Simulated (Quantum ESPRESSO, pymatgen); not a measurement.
# How much do settings move the PBEsol cell of Ba2CoWO6?

The experiment: a structure determination of Ba2CoWO6 (Journal of Applied Physics 38 1459 1967; from the Crystallography Open Database) gives coordinates of symmetry Fm-3m and, in the standard setting, a = 8.1030 Å; the temperature isn't stated. Of 1 other database entry left by a screen for date, conditions and known doubts (one for each paper, copies merged, outliers from papers on other subjects dropped), 1 agrees within 0.3 % on the edges; its volume differs by +0.2 %. The runs start from another database entry of the same phase, one of these (a = 8.1080 Å). The calculations give a static lattice, without the thermal and zero-point expansion that the measured cell holds, so a cell somewhat smaller than measured can be the better one. Measured, Ba2CoWO6 is antiferromagnetic below 14 K (arxiv:2408.08680), and the spin runs start from parallel moments. Before PBEsol is judged against this, how far do numerical settings move its result?

Program: Quantum ESPRESSO 7.5. Level of theory: plane-wave DFT, scalar-relativistic, without spin-orbit coupling; levels PBEsol, program as each step says. Results are calculated unless marked as measured.

### 1. The starting structure

It takes space group Fm-3m (No. 225, cubic). Conventional cell: a = 8.108 Å, b = 8.108 Å, c = 8.108 Å, α = 90.00°, β = 90.00°, γ = 90.00°. Nearest to Ba lie 12 O at 2.87 Å. Nearest to Co lie 6 O at 2.13 Å. Nearest to W lie 6 O at 1.93 Å. O has 1 W at 1.93 Å and 1 Co at 2.13 Å and 4 Ba at 2.87 Å nearest. Farther neighbours and most contacts between anions are not listed.

### 2. PBEsol, the base run (Quantum ESPRESSO, GBRV 1.5 ultrasoft)

PBEsol is the base level; it sets the cell against which the other runs are read. The cutoff is 544 eV.

The input, pw.in:

```
&control
  calculation = 'vc-relax'
  pseudo_dir = './'
  outdir = './tmp'
  disk_io = 'none'
  tstress = .true.
  tprnfor = .true.
  forc_conv_thr = 3.89e-04
  etot_conv_thr = 1.0e-4
  nstep = 60
/
&system
  ibrav = 0
  nat = 10
  ntyp = 4
  ecutwfc = 40
  ecutrho = 240
  occupations = 'smearing'
  smearing = 'fd'
  degauss = 0.00367
  nspin = 2
  starting_magnetization(2) = 0.40
/
&electrons
  conv_thr = 5.0e-08
  mixing_beta = 0.4
  electron_maxstep = 120
/
&ions
/
&cell
  press_conv_thr = 0.15
/
ATOMIC_SPECIES
  Ba 137.327 ba_pbesol_v1.uspp.F.UPF
  Co 58.933 co_pbesol_v1.2.uspp.F.UPF
  W 183.840 w_pbesol_v1.2.uspp.F.UPF
  O 15.999 o_pbesol_v1.2.uspp.F.UPF
CELL_PARAMETERS angstrom
  0.00000000 4.05399500 4.05399500
  4.05399500 0.00000000 4.05399500
  4.05399500 4.05399500 0.00000000
ATOMIC_POSITIONS crystal
  Ba 0.25000000 0.25000000 0.25000000
  Ba 0.75000000 0.75000000 0.75000000
  Co 0.00000000 0.00000000 0.00000000
  W 0.50000000 0.50000000 0.50000000
  O 0.73750000 0.26250000 0.26250000
  O 0.26250000 0.73750000 0.26250000
  O 0.26250000 0.73750000 0.73750000
  O 0.73750000 0.26250000 0.73750000
  O 0.26250000 0.26250000 0.73750000
  O 0.73750000 0.73750000 0.26250000
K_POINTS automatic
  6 6 6 0 0 0
```

Started as:

```console
> OMP_NUM_THREADS=1 mpirun -n 4 pw.x -nk 4 -in pw.in > pw.x.log
```

The program printed:

```text
Program PWSCF v.7.5 starts

     This program is part of the open-source Quantum ESPRESSO suite
     for quantum simulation of materials; please cite
         "P. Giannozzi et al., J. Phys.:Condens. Matter 21 395502 (2009);
         "P. Giannozzi et al., J. Phys.:Condens. Matter 29 465901 (2017);
         "P. Giannozzi et al., J. Chem. Phys. 152 154105 (2020);
          URL
     in publications or presentations arising from this work. More details at

     Parallel version (MPI & OpenMP), running on       4 processor cores
     Number of MPI processes:                 4
     Threads/MPI process:                     1

     MPI processes distributed on     1 nodes
     38399 MiB available memory on the printing compute node when the environment starts

     Current dimensions of program PWSCF are:
     Max number of different atomic species (ntypx) = 10
     Max number of k-points (npk) =  40000
     Max angular momentum in pseudopotentials (lmaxx) =  4
     Message from routine setup:
     using ibrav=0 with symmetry is DISCOURAGED, use correct ibrav instead

     K-points division:     npool     =       4
     Subspace diagonalization in iterative solution of the eigenvalue problem:
     a serial algorithm will be used

     G-vector sticks info
     --------------------
     sticks:   dense  smooth     PW     G-vecs:    dense   smooth      PW
     Sum        1945    1285    379                56737    30731    4909

     Using Slab Decomposition

     bravais-lattice index     =            0
     lattice parameter (alat)  =      10.8342  a.u.
     unit-cell volume          =     899.2413 (a.u.)^3
     number of atoms/cell      =           10
     number of atomic types    =            4
     number of electrons       =        87.00
     number of Kohn-Sham states=           53
     kinetic-energy cutoff     =      40.0000  Ry
     charge density cutoff     =     240.0000  Ry
     scf convergence threshold =      5.0E-08
     mixing beta               =       0.4000
     number of iterations used =            8  plain     mixing
     energy convergence thresh.=      1.0E-04
     force convergence thresh. =      3.9E-04
     press convergence thresh. =      1.5E-01
     Exchange-correlation= SLA  PW   PSX  PSC
                           (   1   4  10   8   0   0   0)
     nstep                     =           60

     celldm(1)=  10.834206  celldm(2)=   0.000000  celldm(3)=   0.000000
     celldm(4)=   0.000000  celldm(5)=   0.000000  celldm(6)=   0.000000

     crystal axes: (cart. coord. in units of alat)
               a(1) = (   0.000000   0.707107   0.707107 )
               a(2) = (   0.707107   0.000000   0.707107 )
               a(3) = (   0.707107   0.707107   0.000000 )

     reciprocal axes: (cart. coord. in units 2 pi/alat)
               b(1) = ( -0.707107  0.707107  0.707107 )
               b(2) = (  0.707107 -0.707107  0.707107 )
               b(3) = (  0.707107  0.707107 -0.707107 )

     PseudoPot. # 1 for Ba read from file:
     ./ba_pbesol_v1.uspp.F.UPF
     Pseudo is Ultrasoft + core correction, Zval = 10.0
     Generated by new atomic code, or converted to UPF format
     Using radial grid of  907 points,  7 beta functions with:
                l(1) =   0
                l(2) =   0
                l(3) =   1
                l(4) =   1
                l(5) =   2
                l(6) =   2
                l(7) =   3
     Q(r) pseudized with  6 coefficients,  rinner =    1.700   1.700   1.700
                                                       1.700   1.700   1.700
                                                       1.700

     PseudoPot. # 2 for Co read from file:
     ./co_pbesol_v1.2.uspp.F.UPF
     Pseudo is Ultrasoft + core correction, Zval = 17.0
     Generated by new atomic code, or converted to UPF format
     Using radial grid of  863 points,  6 beta functions with:
                l(1) =   0
                l(2) =   0
                l(3) =   1
[...]
Q(r) pseudized with  8 coefficients,  rinner =    1.200   1.200   1.200
                                                       1.200   1.200

     PseudoPot. # 3 for W  read from file:
     ./w_pbesol_v1.2.uspp.F.UPF
     Pseudo is Ultrasoft + core correction, Zval = 14.0
     Generated by new atomic code, or converted to UPF format
     Using radial grid of  923 points,  8 beta functions with:
[...]
Q(r) pseudized with  6 coefficients,  rinner =    1.350   1.350   1.350
                                                       1.350   1.350   1.350
                                                       1.350

     PseudoPot. # 4 for O  read from file:
     ./o_pbesol_v1.2.uspp.F.UPF
     Pseudo is Ultrasoft + core correction, Zval =  6.0
     Generated by new atomic code, or converted to UPF format
     Using radial grid of  737 points,  5 beta functions with:
[...]
Q(r) pseudized with  8 coefficients,  rinner =    0.900   0.900   0.900
                                                       0.900   0.900

     atomic species   valence    mass     pseudopotential
     Ba               10.00   137.32700     Ba( 1.00)
     Co               17.00    58.93300     Co( 1.00)
[...]
site n.     atom                  positions (alat units)
         1        Ba     tau(   1) = (   0.3501986   0.3501986   0.3501986  )
         2        Ba     tau(   2) = (   1.0505959   1.0505959   1.0505959  )
         3        Co     tau(   3) = (  -0.0000000   0.0000000   0.0000000  )
         4        W      tau(   4) = (   0.7003973   0.7003973   0.7003973  )
         5        O      tau(   5) = (   0.3622353   0.7003973   0.7003973  )
         6        O      tau(   6) = (   0.7003973   0.3622353   0.7003973  )
         7        O      tau(   7) = (   1.0385592   0.7003973   0.7003973  )
         8        O      tau(   8) = (   0.7003973   1.0385592   0.7003973  )
         9        O      tau(   9) = (   0.7003973   0.7003973   0.3622353  )
        10        O      tau(  10) = (   0.7003973   0.7003973   1.0385592  )

     number of k points=    16  Fermi-Dirac smearing, width (Ry)=  0.0037
     [... k-point list left out ...]

     Dense  grid:    55009 G-vectors     FFT dimensions: (  54,  54,  54)

     Smooth grid:    29939 G-vectors     FFT dimensions: (  45,  45,  45)

     Estimated max dynamical RAM per process >     209.84 MB

     Estimated total dynamical RAM >     758.78 MB

     Check: negative core charge=   -0.000006
     Generating pointlists ...

     Initial potential from superposition of free atoms

     starting charge      85.8720, renormalised to      87.0000

[...]
Starting wfcs are   76 randomized atomic wfcs

[...]
per-process dynamical memory:   125.5 Mb

     Self-consistent Calculation

[...]
c_bands:  1 eigenvalues not converged
[...]
total energy              =    -791.87916661 Ry
[...]
iteration # 10     ecut=    40.00 Ry     beta= 0.40
     Davidson diagonalization with overlap
     ethr =  1.34E-09,  avg # of iterations =  3.1

[...]
total cpu time spent up to now is      227.2 secs

     total energy              =    -791.87916692 Ry
     estimated scf accuracy    <       0.00000008 Ry

     total magnetization       =     3.00 Bohr mag/cell
     absolute magnetization    =     3.26 Bohr mag/cell

     iteration # 11     ecut=    40.00 Ry     beta= 0.40
     Davidson diagonalization with overlap
     ethr =  9.22E-11,  avg # of iterations =  3.4

[...]
total cpu time spent up to now is      231.4 secs

     total energy              =    -791.87916696 Ry
     estimated scf accuracy    <       0.00000006 Ry

     total magnetization       =     3.00 Bohr mag/cell
     absolute magnetization    =     3.26 Bohr mag/cell

     iteration # 12     ecut=    40.00 Ry     beta= 0.40
     Davidson diagonalization with overlap
     ethr =  6.61E-11,  avg # of iterations =  2.2

     negative rho (up, down):  1.193E-01 1.193E-01

     total cpu time spent up to now is      235.1 secs

     total energy              =    -791.87916697 Ry
     estimated scf accuracy    <          4.6E-09 Ry

     total magnetization       =     3.00 Bohr mag/cell
     absolute magnetization    =     3.26 Bohr mag/cell

     iteration # 13     ecut=    40.00 Ry     beta= 0.40
     Davidson diagonalization with overlap
     ethr =  5.29E-12,  avg # of iterations =  3.3

     negative rho (up, down):  1.193E-01 1.193E-01

     total cpu time spent up to now is      239.1 secs

     total energy              =    -791.87916697 Ry
     estimated scf accuracy    <          6.7E-10 Ry

     total magnetization       =     3.00 Bohr mag/cell
     absolute magnetization    =     3.26 Bohr mag/cell

     iteration # 14     ecut=    40.00 Ry     beta= 0.40
     Davidson diagonalization with overlap
     ethr =  7.68E-13,  avg # of iterations =  3.5

     negative rho (up, down):  1.193E-01 1.193E-01

     Magnetic moment per site  (integrated on atomic sphere of radius R)
[...]
atom   6 (R=0.139)  charge=  5.3123  magn=  0.0729
     atom   7 (R=0.139)  charge=  5.3123  magn=  0.0729
     atom   8 (R=0.139)  charge=  5.3123  magn=  0.0729
     atom   9 (R=0.139)  charge=  5.3123  magn=  0.0729
     atom  10 (R=0.139)  charge=  5.3123  magn=  0.0729

     total cpu time spent up to now is      243.3 secs

     End of self-consistent calculation
     [... eigenvalues left out ...]
     the Fermi energy is    12.6441 ev

!    total energy              =    -791.87916697 Ry
     estimated scf accuracy    <          7.6E-11 Ry
     smearing contrib. (-TS)   =      -0.00303285 Ry
     internal energy E=F+TS    =    -791.87613412 Ry

     The total energy is F=E-TS. E is the sum of the following terms:
     one-electron contribution =    -335.08754446 Ry
     hartree contribution      =     220.11492927 Ry
     xc contribution           =    -172.17981683 Ry
     ewald contribution        =    -504.72370210 Ry

     total magnetization       =     3.00 Bohr mag/cell
     absolute magnetization    =     3.26 Bohr mag/cell

     convergence has been achieved in  14 iterations

     negative rho (up, down):  1.193E-01 1.193E-01

     Forces acting on atoms (cartesian axes, Ry/au):

[...]
atom    6 type  4   force =     0.00000000   -0.00007580   -0.00000000
     atom    7 type  4   force =     0.00007580   -0.00000000    0.00000000
     atom    8 type  4   force =    -0.00000000    0.00007580    0.00000000
     atom    9 type  4   force =    -0.00000000    0.00000000   -0.00007580
     atom   10 type  4   force =     0.00000000   -0.00000000    0.00007580

     Total force =     0.000186     Total SCF correction =     0.000007

     Computing stress (Cartesian axis) and pressure

     negative rho (up, down):  1.193E-01 1.193E-01
          total   stress  (Ry/bohr**3)                   (kbar)     P=       -0.57
  -0.00000386  -0.00000000   0.00000000           -0.57       -0.00        0.00
  -0.00000000  -0.00000386   0.00000000           -0.00       -0.57        0.00
   0.00000000   0.00000000  -0.00000386            0.00        0.00       -0.57

     Message from routine punch:
     Nothing written, as per user request (disk_io='none')

     [... timings left out ...]
=------------------------------------------------------------------------------=
   JOB DONE.
=------------------------------------------------------------------------------=
```

Wall time 4.1 min (4 MPI ranks of Arm Neoverse V2, shared host); peak memory 1 GiB.

Step by step:

```
step  energy less that of the first step (eV)  largest force (eV/Å)  volume (Å³)
   1                                   0.0000                0.7083       133.25
   2                                  -0.0616                0.3452       131.88
   3                                  -0.0919                0.0142       129.24
   4                                  -0.0921                0.0026       129.52
   5                                  -0.0921                0.0001       129.50
   6                                  -0.0794                0.0019       129.50
```

```
conventional cell, symmetrised  before  after  change
                         a (Å)   8.108  8.031  -0.9 %
                         b (Å)   8.108  8.031  -0.9 %
                         c (Å)   8.108  8.031  -0.9 %
              volume (Å³/atom)   13.33  12.95  -2.8 %
```

The atoms that moved most (Å, as changes of fractional coordinates times the final cell):

```
atom      dx      dy      dz  length
  O6   0.000  -0.031   0.000   0.031
  O5  -0.031   0.000   0.000   0.031
  O9   0.000   0.000  -0.031   0.031
  O8   0.000   0.031   0.000   0.031
 O10   0.000   0.000   0.031   0.031
  O7   0.031   0.000   0.000   0.031
```

The relaxed structure:

```cif
data_structure
_symmetry_space_group_name_H-M 'P 1'
_symmetry_Int_Tables_number 1
_cell_length_a 5.6788
_cell_length_b 5.6788
_cell_length_c 5.6788
_cell_angle_alpha 60.000
_cell_angle_beta 60.000
_cell_angle_gamma 60.000
_cell_volume 129.50
loop_
_atom_site_label
_atom_site_type_symbol
_atom_site_fract_x
_atom_site_fract_y
_atom_site_fract_z
_atom_site_occupancy
Ba1 Ba 0.25000 0.25000 0.25000 1
Ba2 Ba 0.75000 0.75000 0.75000 1
Co3 Co 0.00000 0.00000 0.00000 1
W4 W 0.50000 0.50000 0.50000 1
O5 O 0.74141 0.25859 0.25859 1
O6 O 0.25859 0.74141 0.25859 1
O7 O 0.25859 0.74141 0.74141 1
O8 O 0.74141 0.25859 0.74141 1
O9 O 0.25859 0.25859 0.74141 1
O10 O 0.74141 0.74141 0.25859 1
```

Quantum ESPRESSO ends a cell relaxation with one calculation on a basis chosen anew, whose energy isn't comparable with those of the walk. The program keeps the symmetry of the start, so no distortion to lower symmetry was tested.

Conventional cell: a = 8.0311 Å (-0.89 %); volume 12.950 Å³ an atom; total moment 3.00 μB a primitive cell.

PBEsol: volume error -2.6 %. Part of it may come from the ferromagnetic order that the start imposes.

### 3. PBEsol, cutoff 735 eV

This run takes the base input with another plane-wave cutoff, for wavefunctions and density alike. Stress converges more slowly with the basis than energy does, so cells feel a low cutoff first.

pw.in: that of step 2 with these lines changed.

```diff
@@ -15,4 +15,4 @@
   ntyp = 4
-  ecutwfc = 40
-  ecutrho = 240
+  ecutwfc = 54
+  ecutrho = 324
   occupations = 'smearing'
```

The program printed:

```text
[banner, memory and clock lines left out]
Program PWSCF v.7.5 starts

          URL

     Message from routine setup:
     using ibrav=0 with symmetry is DISCOURAGED, use correct ibrav instead

     G-vector sticks info

     bravais-lattice index     =            0
     lattice parameter (alat)  =      10.8342  a.u.
     unit-cell volume          =     899.2413 (a.u.)^3
     number of atoms/cell      =           10
[...]
Computing stress (Cartesian axis) and pressure

     negative rho (up, down):  1.205E-01 1.205E-01
          total   stress  (Ry/bohr**3)                   (kbar)     P=       -0.25
[...]
-0.00000000  -0.00000172   0.00000000           -0.00       -0.25        0.00
   0.00000000   0.00000000  -0.00000172            0.00        0.00       -0.25

     Message from routine punch:
     Nothing written, as per user request (disk_io='none')

     [... timings left out ...]
[key lines of the parts left out:]
!    total energy              =    -791.89013020 Ry
total magnetization       =     3.00 Bohr mag/cell
the Fermi energy is    12.6042 ev
convergence has been achieved in  14 iterations
```

Elapsed: 7.4 min, on 4 MPI ranks; peak memory 1.5 GiB; 29 min of CPU time.

Conventional cell: a = 8.0364 Å (-0.82 %); volume 12.975 Å³ an atom; total moment 3.00 μB a primitive cell.

PBEsol, cutoff 735 eV: volume error -2.4 %, against -2.6 % for PBEsol; the edges move by 0.07 % at most.

### 4. PBEsol, k-mesh 4×4×4

This run takes the base input with another k-mesh, to see whether the cell has converged in Brillouin-zone sampling.

pw.in: that of step 3 with these lines changed.

```diff
@@ -15,4 +15,4 @@
   ntyp = 4
-  ecutwfc = 54
-  ecutrho = 324
+  ecutwfc = 40
+  ecutrho = 240
   occupations = 'smearing'
@@ -54,2 +54,2 @@
 K_POINTS automatic
-  6 6 6 0 0 0
+  4 4 4 0 0 0
```

The program printed:

```text
[banner, memory and clock lines left out]
Program PWSCF v.7.5 starts

          URL

     Message from routine setup:
     using ibrav=0 with symmetry is DISCOURAGED, use correct ibrav instead

     G-vector sticks info

     bravais-lattice index     =            0
     lattice parameter (alat)  =      10.8342  a.u.
     unit-cell volume          =     899.2413 (a.u.)^3
     number of atoms/cell      =           10
[...]
Computing stress (Cartesian axis) and pressure

     negative rho (up, down):  1.193E-01 1.193E-01
          total   stress  (Ry/bohr**3)                   (kbar)     P=       -0.61
[...]
-0.00000000  -0.00000414  -0.00000000           -0.00       -0.61       -0.00
  -0.00000000  -0.00000000  -0.00000414           -0.00       -0.00       -0.61

     Message from routine punch:
     Nothing written, as per user request (disk_io='none')

     [... timings left out ...]
[key lines of the parts left out:]
!    total energy              =    -791.87928854 Ry
total magnetization       =     3.00 Bohr mag/cell
the Fermi energy is    12.6398 ev
convergence has been achieved in  14 iterations
```

The job ended after 2.7 min (4 MPI ranks; peak memory 0.95 GiB).

Conventional cell: a = 8.0308 Å (-0.89 %); volume 12.948 Å³ an atom; total moment 3.00 μB a primitive cell.

PBEsol, k-mesh 4×4×4: volume error -2.6 %, against -2.6 % for PBEsol; the edges move by 0.00 % at most.

(Continued in part 2 of 2.)

[Logs are printed without paths, hosts, clocks, repeated set-up lines and the standing remarks that a program may print on its own settings, such as how far it seeks lower states.]

[Hosts, paths, dates, database ids (printed as entryN), source tags and the programs' standing remarks are cut or masked in the printed files.]

[Quantum ESPRESSO's closing line is left out.]
